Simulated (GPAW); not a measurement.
# Angle-resolved view of the (001) face of hcp Tl (6-atom slab), part 3 of 4

How far below the vacuum do the levels of the (001) face of hcp Tl (6-atom slab) lie, and where along the normal do they sit? Spin–orbit coupling is left out of the bands unless a step names it.

GPAW 26.7.0; DFT, PBEsol, PAW datasets of GPAW, plane waves, scalar-relativistic.

So far: Starting point; The crystal that the slab is cut from; Relaxing the atoms.

### 4. Bands by layer

The main run: bands along the zone's path, each state's share in the top and middle regions, the DOS and the planar potential.

run.py reads:

```python
import json
import numpy as np
from ase import Atoms
from ase.parallel import paropen
from gpaw import GPAW, PW, FermiDirac, Mixer, MixerDif, setup_paths

setup_paths.insert(0, '.')
atoms = Atoms(['Tl', 'Tl', 'Tl', 'Tl', 'Tl', 'Tl'],
              cell=[[3.456, 0.0, 0.0], [-1.728, 2.992984, 0.0], [0.0, 0.0, 29.8125]],
              scaled_positions=[[0.333333, 0.666667, 0.731068], [0.666667, 0.333333, 0.637896], [0.333333, 0.666667, 0.546331], [0.666667, 0.333333, 0.453669], [0.333333, 0.666667, 0.362104], [0.666667, 0.333333, 0.268932]],
              pbc=(True, True, True))
params = dict(mode=PW(420),
              xc='PBEsol',
              kpts={'size': (12, 12, 1), 'gamma': True},
              occupations=FermiDirac(0.05),
              nbands=-11,
              maxiter=200,
              txt='gs.txt',
              mixer=Mixer(0.05, 8, 80))
atoms.calc = calc = GPAW(**params)
atoms.get_potential_energy()
ef = calc.get_fermi_level()
nk, ns = len(calc.get_ibz_k_points()), calc.get_number_of_spins()
out = dict(free=atoms.get_potential_energy(force_consistent=True), ef=ef, nel=calc.get_number_of_electrons(), cell=atoms.cell[:], frac=atoms.get_scaled_positions(wrap=False),
           eig=[[calc.get_eigenvalues(k, s) for k in range(nk)] for s in range(ns)], forces=atoms.get_forces(apply_constraint=False))
out['v'] = calc.get_electrostatic_potential().mean(axis=(0, 1))
out['site_potential'] = calc.get_atomic_electrostatic_potentials()
dos = calc.dos(shift_fermi_level=False)
e = ef + np.arange(-30, 12, 0.05)
out['e'], out['dos'] = e - ef, dos.raw_dos(e, width=0.15)
kpts = [[0.333333, 0.333333, 0.0], [0.316667, 0.316667, 0.0], [0.3, 0.3, 0.0], [0.283333, 0.283333, 0.0], ..., [0.35, 0.3, 0.0]]  # list cut here
bands = calc.fixed_density(kpts=kpts, symmetry='off', txt='bands.txt', convergence={'bands': -2})
out['band_e'] = [[bands.get_eigenvalues(k, s) for k in range(len(kpts))] for s in range(ns)]
bands.write('bands.gpw', mode='all')
with paropen('out.json', 'w') as f:
    json.dump(out, f, default=lambda a: a.tolist())
```

Command:

```console
> gpaw-setup -f PBEsol Tl > setup.log
> OMP_NUM_THREADS=1 mpirun -n 4 gpaw python run.py > run.log
```

Numbers of over 12 decimals in the logs are rounded to 6 here.

Output:

```text
__  _  _
 | _ |_)|_||  |
 |__||  | ||/\| - 26.7.0

units:  Angstrom and eV
cores:  4
OpenMP: True

Versions:

Paths:

Git-hashes:

OMP_NUM_THREADS: 1

Environment variables:
  GPAW_CPUPY:          False
  GPAW_DEBUG:          False
  GPAW_MPI_BACKEND:    cgpaw
  GPAW_MPI_OPTIONS:    None
  GPAW_NO_C_EXTENSION: False
  GPAW_NO_GPU_MPI:     False
  GPAW_TRACE:          False
  GPAW_USE_GPUS:       False

Input parameters:
  mode=PW(ecut=420.0),
  kpts=MonkhorstPack(size=(12, 12, 1), gamma=True),
  maxiter=200,
  mixer=Pulay(name='pulay', nmaxold=8, beta=0.05, weight=80, sigma=0.015, g_ss=None),
  nbands=-11,
  occupations=Occupations(name='fermi-dirac', width=0.05, fixmagmom=False),
  xc=XC(name='PBEsol')

Diagonalizing LCAO Hamiltonian
Converting LCAO to pw mode

        Tl

           Tl

        Tl

           Tl

        Tl

           Tl

Atoms  # Å, Bohr magnetons
|   | symbol |         x |        y |         z |    initial magnetic moments |
|---|--------|-----------|----------|-----------|-----------------------------|
| 0 |     Tl | -0.000002 | 1.995324 | 21.794965 | ( 0.0000,  0.0000,  0.0000) |
| 1 |     Tl |  1.728002 | 0.997660 | 19.017274 | ( 0.0000,  0.0000,  0.0000) |
| 2 |     Tl | -0.000002 | 1.995324 | 16.287493 | ( 0.0000,  0.0000,  0.0000) |
| 3 |     Tl |  1.728002 | 0.997660 | 13.525007 | ( 0.0000,  0.0000,  0.0000) |
| 4 |     Tl | -0.000002 | 1.995324 | 10.795225 | ( 0.0000,  0.0000,  0.0000) |
| 5 |     Tl |  1.728002 | 0.997660 |  8.017535 | ( 0.0000,  0.0000,  0.0000) |

Unit cell  # Å
| periodic |         x |        y |         z |   lengths |     angles |
|----------|-----------|----------|-----------|-----------|------------|
|      yes |  3.456000 | 0.000000 |  0.000000 |  3.456000 |  90.000000 |
|      yes | -1.728000 | 2.992984 |  0.000000 |  3.456000 |  90.000000 |
|      yes |  0.000000 | 0.000000 | 29.812500 | 29.812500 | 119.999998 |

Number of symmetries: 2
Symmetry operations  # r_c * U_cc + t_c -> r_c
|   | kind |            matrix            |
|---|------|------------------------------|
| 0 |  E   |  1, 0, 0,  0, 1, 0,  0, 0, 1 |
| 1 |  i   | -1, 0, 0,  0,-1, 0,  0, 0,-1 |

BZ-sampling:
  Number of BZ points: 144
  Number of IBZ points: 74

  Monkhorst-Pack size: [12, 12, 1]
  Monkhorst-Pack shift: [0.041667, 0.041667, 0.0]

K-points  # in reciprocal-cell coordinates
|     |                                coordinates |     weight |
|-----|--------------------------------------------|------------|
|   0 | ( -0.00000000,  -0.00000000,   0.00000000) | 0.00694444 |
|   1 | ( -0.00000000,   0.08333333,   0.00000000) | 0.01388889 |
|   2 | ( -0.00000000,   0.16666667,   0.00000000) | 0.01388889 |
|   3 | ( -0.00000000,   0.25000000,   0.00000000) | 0.01388889 |
|   4 | ( -0.00000000,   0.33333333,   0.00000000) | 0.01388889 |
|   5 | ( -0.00000000,   0.41666667,   0.00000000) | 0.01388889 |
|   6 | ( -0.00000000,   0.50000000,   0.00000000) | 0.00694444 |
|   7 | (  0.08333333,  -0.41666667,   0.00000000) | 0.01388889 |
|   8 | (  0.08333333,  -0.33333333,   0.00000000) | 0.01388889 |
|   9 | (  0.08333333,  -0.25000000,   0.00000000) | 0.01388889 |
| ... |                                            |            |
|  73 | (  0.50000000,   0.50000000,   0.00000000) | 0.00694444 |

Plane wave coefficients: 6068
Cutoff: 420.0 eV

Spin-components: 1 (collinear spins)
Bands:           50
Projectors:      36
Spin-degeneracy: 2
Datatype:        complex128

  Storage: CPU
  Wave functions: 352_891_200 bytes (88_222_800 per core)
  Projectors: 148_214_304 bytes (37_053_576 per core)

Parallelization:
  kpt:    4
  domain: 1
  band:   1

Density:
  Valence electrons: 78.0
  Components: 1
  Grid points: [ 18  18 144]
  Charge: 0.0  # |e|

Potential:
  Grid points: [ 18  18 144]

species:
  Tl:
    name:    Thallium
    Z:       81.0
    valence: 13
    core:    68
    charge:  0.0  # [|e|]
    compensation charges:
      type: gauss
      rc: 0.38  # [Å]
      lmax: 2
    cutoffs:
      filter: 2.11  # [Å]
      core: 2.55  # [Å]
    projectors
    | kind |    occ | energy [eV] | rcut [Å] |
    |------|--------|-------------|----------|
    |   6s |  2.000 |      -9.544 |    1.212 |
    |   6p |  1.000 |      -2.370 |    1.270 |
    |   5d | 10.000 |     -15.510 |    1.191 |
    |    s |        |      17.668 |    1.212 |
    |    p |        |      24.841 |    1.270 |
    |    d |        |      11.702 |    1.191 |

    Using partial waves for Tl as LCAO basis

Reference energy: -3299378.989129  # eV

eigensolver:
  PPCG
  Converge bands: occupied
  niter=2

density mixing:
  Pulay-Mixer
  Linear mixing parameters: 0.05
  Old densities: 8
  Fourier metric: weight=80, sigma=0.015

occupation numbers:
  Fermi-Dirac:
    width: 0.0500  # eV

poisson solver:
  ecut: 3360.0  # eV

xc functional:
  name: PBEsol with 2 nearest neighbor stencil

Initialization done in: 4.204 s

convergence criteria:
- Maximum [total energy] change in last 3 cyles: 0.0005 eV / valence electron
- Maximum integral of absolute [dens]ity change: 0.0001 electrons / valence electron
- Maximum integral of absolute [eigenst]ate change: 4e-08 eV^2 / valence electron
maximum number of iterations: 200

SCF iterations
|iter     |     time |      energy | eigst |  dens |
|---------|----------|-------------|-------|-------|
|iter:   1|       0s |  -16.814623 | -0.47 |       |
|iter:   2|       6s |  -16.768370 | -2.15 | -1.55 |
|iter:   3|      11s |  -16.730330 | -3.16 | -1.60 |
|iter:   4|      17s |  -16.560664 | -1.98 | -1.63 |
|iter:   5|      22s |  -16.556379 | -3.79 | -2.02 |
|iter:   6|      28s |  -16.557064c| -3.22 | -2.07 |
|iter:   7|      33s |  -16.551087c| -3.91 | -2.21 |
|iter:   8|      39s |  -16.550297c| -4.39 | -2.66 |
|iter:   9|      44s |  -16.550366c| -4.91 | -2.94 |
|iter:  10|      50s |  -16.550392c| -5.54 | -3.48 |
|iter:  11|      55s |  -16.550408c| -5.47 | -3.63 |
|iter:  12|      60s |  -16.550398c| -6.08 | -3.78 |
|iter:  13|      66s |  -16.550399c| -6.90 | -4.35c|
|iter:  14|      71s |  -16.550400c| -7.44c| -4.40c|

Converged in 14 steps
SCF loop duration: 76.657 s (5.476 s/step)
Energy contributions relative to reference atoms: (reference = -3299378.989129)

Energy contributions:
  Kinetic:          20.721954
  Coulomb:         -19.613571
  Zero:              1.001710
  External:          0.000000
  Xc:              -18.648261
  Entropy:          -0.024464
  Spinorbit:         0.000000
  ----------------------------
  Free energy:     -16.562632
  Extrapolated:    -16.550400

dipole moment: (0.000004, 0.000008, 0.000077)  # |e|*Ang

Fermi level: 2.295
Eigenvalues  # (at kpt = [-0.000, -0.000, 0.000])
| band index |      eig [eV] | occ [0-2] |
|------------|---------------|-----------|
|          0 |        -9.441 |     2.000 |
|        ... |               |           |
|         30 |        -7.628 |     2.000 |
|         31 |        -7.246 |     2.000 |
|         32 |        -6.563 |     2.000 |
|         33 |        -5.690 |     2.000 |
|         34 |        -4.538 |     2.000 |
|         35 |        -3.331 |     2.000 |
|         36 |        -0.091 |     2.000 |
|         37 |         1.339 |     2.000 |
|         38 |         3.167 |     0.000 |
|         39 |         4.909 |     0.000 |
|         40 |         5.694 |     0.000 |
|         41 |         6.491 |     0.000 |
|         42 |         6.685 |     0.000 |
|         43 |         8.413 |     0.000 |
|         44 |         8.463 |     0.000 |
|         45 |        10.314 |     0.000 |
|        ... |               |           |
|         49 |        10.637 |     0.000 |

No gap
No difference between direct/indirect transitions

Forces  # eV/Ang
|        x |        y |        z |
|----------|----------|----------|
|  0.00000 | -0.00000 | -0.04260 |  # Tl   0
| -0.00000 |  0.00000 |  0.00119 |  # Tl   1
|  0.00000 | -0.00000 |  0.01691 |  # Tl   2
| -0.00000 |  0.00000 | -0.01691 |  # Tl   3
|  0.00000 | -0.00000 | -0.00119 |  # Tl   4
| -0.00000 |  0.00000 |  0.04260 |  # Tl   5

Force computation time: 0.498  # s
```

Run time: 2.3 min. Hardware: 4 MPI ranks of Intel Xeon 6975P-C (Granite Rapids), shared host; 9.2 min of CPU time.

This step gave:

```yaml
fermi_energy: 2.295 eV
work_function_upper_face: 3.764 eV
work_function_lower_face: 3.764 eV
dos_at_the_fermi_level: 3.118 states/eV/cell
```

A(k,E), total over k along the path and E. Zero: Fermi level.

Ten even steps from '0' (0.0 eV⁻¹) to '9' (8.8 eV⁻¹), each cell a mean:
```
212211310000000000201100023111
133424300000000000212101222111
313114122100000012221110002223
332142000122222100121200000443
230252100000000000012110012222
523532010000000001222101210146
235311101100000120032110012112
564100010012121000103202222455
100000011000000011001432222411
000000000100000110000222233100
000000000012221000000024310000
000000000000000000000000000000
000000000000000000000000000000
124220000000000000001200000011
962112100000000000021243356789
321111120000000001101124442233
022111002100000120020222223200
002111110012221000101123221000
001211011000000011011210000000
000211100111011100111200000000
000021110000100002011100000000
000002101200000110222000000000
```
Columns: k along the path (Å⁻¹) from 0 to 2.87; rows upwards: E (eV) from -7.7 to 2.55.

A(k,E), top over k along the path and E. Zero: Fermi level.

Ten even steps from '_' (0.00 eV⁻¹) to '@' (1.67 eV⁻¹), each cell a mean:
```
____..::..::::..________..__________--__..::..____..--::..__
..::--==::==::______________________..::--..__........::....
--::--....==..::--..__________..::::::--::__..______....::--
--==::..++::______..--::------::____..--..::__________::==--
----__::++::..________________________::::..________....::::
##::==++::....::__________________::::::::..__....____..==##
::==++::____..__::::__________::::____..::..::____..::....::
----::______________::--::--::______..__..--..::::::..====--
______________....________________..______::--::::----::..__
__________________..__________....________..::----::::______
____________________..........______________..--::..________
____________________________________________________________
____________________________________________________________
..::::..________________________________________________....
@@**::::__..__________________________..__..----==++++##%%@@
..::::::....__..____________________..__....--======--::::..
____::::....____..______________..____::..::--::::::::..____
____..::::......____..........______..__::..::....__________
______..::..__....______________....__::..::________________
________....::..__......__..::::____::..::..________________
________..::..::..______....______::..::..__________________
__________..::....::__________::::..::..____________________
```
Columns: k along the path (Å⁻¹) from 0 to 2.87; rows upwards: E (eV) from -7.7 to 2.55.

A(k,E), middle over k along the path and E. Zero: Fermi level.

Ten even steps from '_' (0.00 eV⁻¹) to '@' (1.21 eV⁻¹), each cell a mean:
```
--..::--::__++::__________________..::__::..______::::....::
__--==++..**==______________________--..::..__::::----......
==..--....==......______________....::--....::______--::::--
--==--..==..______..............______....--__________**++--
..--__::==::..________________________..::..::____..::::--..
++..::==++==__..__________________..::--....__::::..__..--++
--::==**::....__....__________....____==--__..____........--
++@@##..____....____..........______::__--..__::::::::--**++
--____________....______________..::____..++::::::....++----
________________..::..________::..________::--..::--++..____
____________________..::::::::______________::**==::________
____________________________________________________________
____________________________________________________________
..::==----______________________________..--____________....
@@##......--..________________________--....==----==**%%@@@@
==::::......::::__________________..::__..__::****++--::--==
__::::..__..____::::__________..::..__..__..--......::==..__
____::::..__..______::::::::::..____..__....::--==--..______
____::::::..__....______________....__......::______________
______::......____......__......____....::::________________
________::....__________..________..__::....________________
__________::::..__..__________......--..--__________________
```
Columns: k along the path (Å⁻¹) from 0 to 2.87; rows upwards: E (eV) from -7.7 to 2.55.

(Continued in part 4 of 4.)

[Logs are printed without paths, hosts, clocks, repeated set-up lines and the standing remarks that a program may print on its own settings, such as how far it seeks lower states.]

[Hosts, paths, dates, database ids (printed as entryN), source tags and the programs' standing remarks are cut or masked in the printed files.]

[Maps of the electrostatic potential energy from the unnamed code leave out the sawtooth potential of an applied field or a dipole correction, so their vacuum need not be flat; work functions include it.]
